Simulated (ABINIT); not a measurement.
Ca2Ge (Fm-3m), treated twice.

```
Ca Ge
1.0
     0.00000    3.59371    3.59371
     3.59371    0.00000    3.59371
     3.59371    3.59371    0.00000
Ca Ge
2 1
Direct
  0.75000 0.75000 0.75000
  0.25000 0.25000 0.25000
  0.00000 0.00000 0.00000
```

The cell and positions are those that the Materials Project relaxed with its own functionals (PBE, PBE+U or r2SCAN), kept fixed.

The first (ABINIT, G0W0 on LDA, norm-conserving files, 2×2×2 mesh, 55 bands, screening to 87.1 eV, Godby-Needs plasmon pole) moved the gap on the mesh from 0.55 eV to 1.14 eV.

Question: What gap does the second give (ABINIT, QSGW on LDA, norm-conserving files, 2×2×2 mesh, 55 bands, screening to 87.1 eV, Godby-Needs plasmon pole, carried to self-consistency)?

1.18 eV, that is +0.04 eV from the first. Updating levels and orbitals weakens the screening, and without vertex terms the gap overshoots.

The 2×2×2 mesh is coarse for this cell, which bears on the long-range parts of exchange and screening.

The norm-conserving file of at least one element keeps a d shell over frozen s and p shells of the same row. Exchange with those shells is missing from the self-energy, an error of 0.3 to 0.9 eV in cases checked, whose sign depends on which edge lies on those atoms.

Wall times in the study that this comes from, which may hold more runs than are used here (ABINIT, LDA, Ca2Ge, 3 atoms, cutoff 35 Ha), all on 4 MPI ranks of Arm Neoverse N1, shared host:

| run | k-mesh | bands | screening cutoff | frequencies | runs | wall time |
| --- | --- | --- | --- | --- | --- | --- |
| SCF | 6×6×6 | – | – | – | 1 | 58 s |
| states at fixed density | 2×2×2 | 59 | – | – | 1 | 27 s |
| screening | 2×2×2 | 55 | 3.2 Ha | plasmon pole | 1 | 8.5 s |
| G0W0 self-energy | 2×2×2 | 55 | 3.2 Ha | plasmon pole | 1 | 6.5 s |
| QSGW self-energy, one cycle | 2×2×2 | 55 | 3.2 Ha | plasmon pole | 3 | 19 s each |
| screening, one cycle | 2×2×2 | 55 | 3.2 Ha | plasmon pole | 4 | 5.5 to 7 s each |

Each time is that of one step. Some steps read the files of earlier runs, which need not all be listed here.

[Paths, hosts, dates, memory and timing lines, banners, echoed tables and standing remarks are left out of the program output.]

[Logs are printed without paths, hosts, clocks, repeated set-up lines and the standing remarks that a program may print on its own settings, such as how far it seeks lower states.]

[Runs of the session that timed out or met a known fault of the program may be left out.]

[Hosts, paths, dates, database ids (printed as entryN), source tags and the programs' standing remarks are cut or masked in the printed files.]

[G0W0 gaps are taken among the corrected bands and points alone; a level outside them can change the order at an edge.]

[Where the unnamed code stands beside ABINIT at settings called matched, ABINIT's density can come from a denser mesh and the files from another edition; pairs whose starting gaps differed by over 0.03 eV were left out, so agreement reads better than it is.]
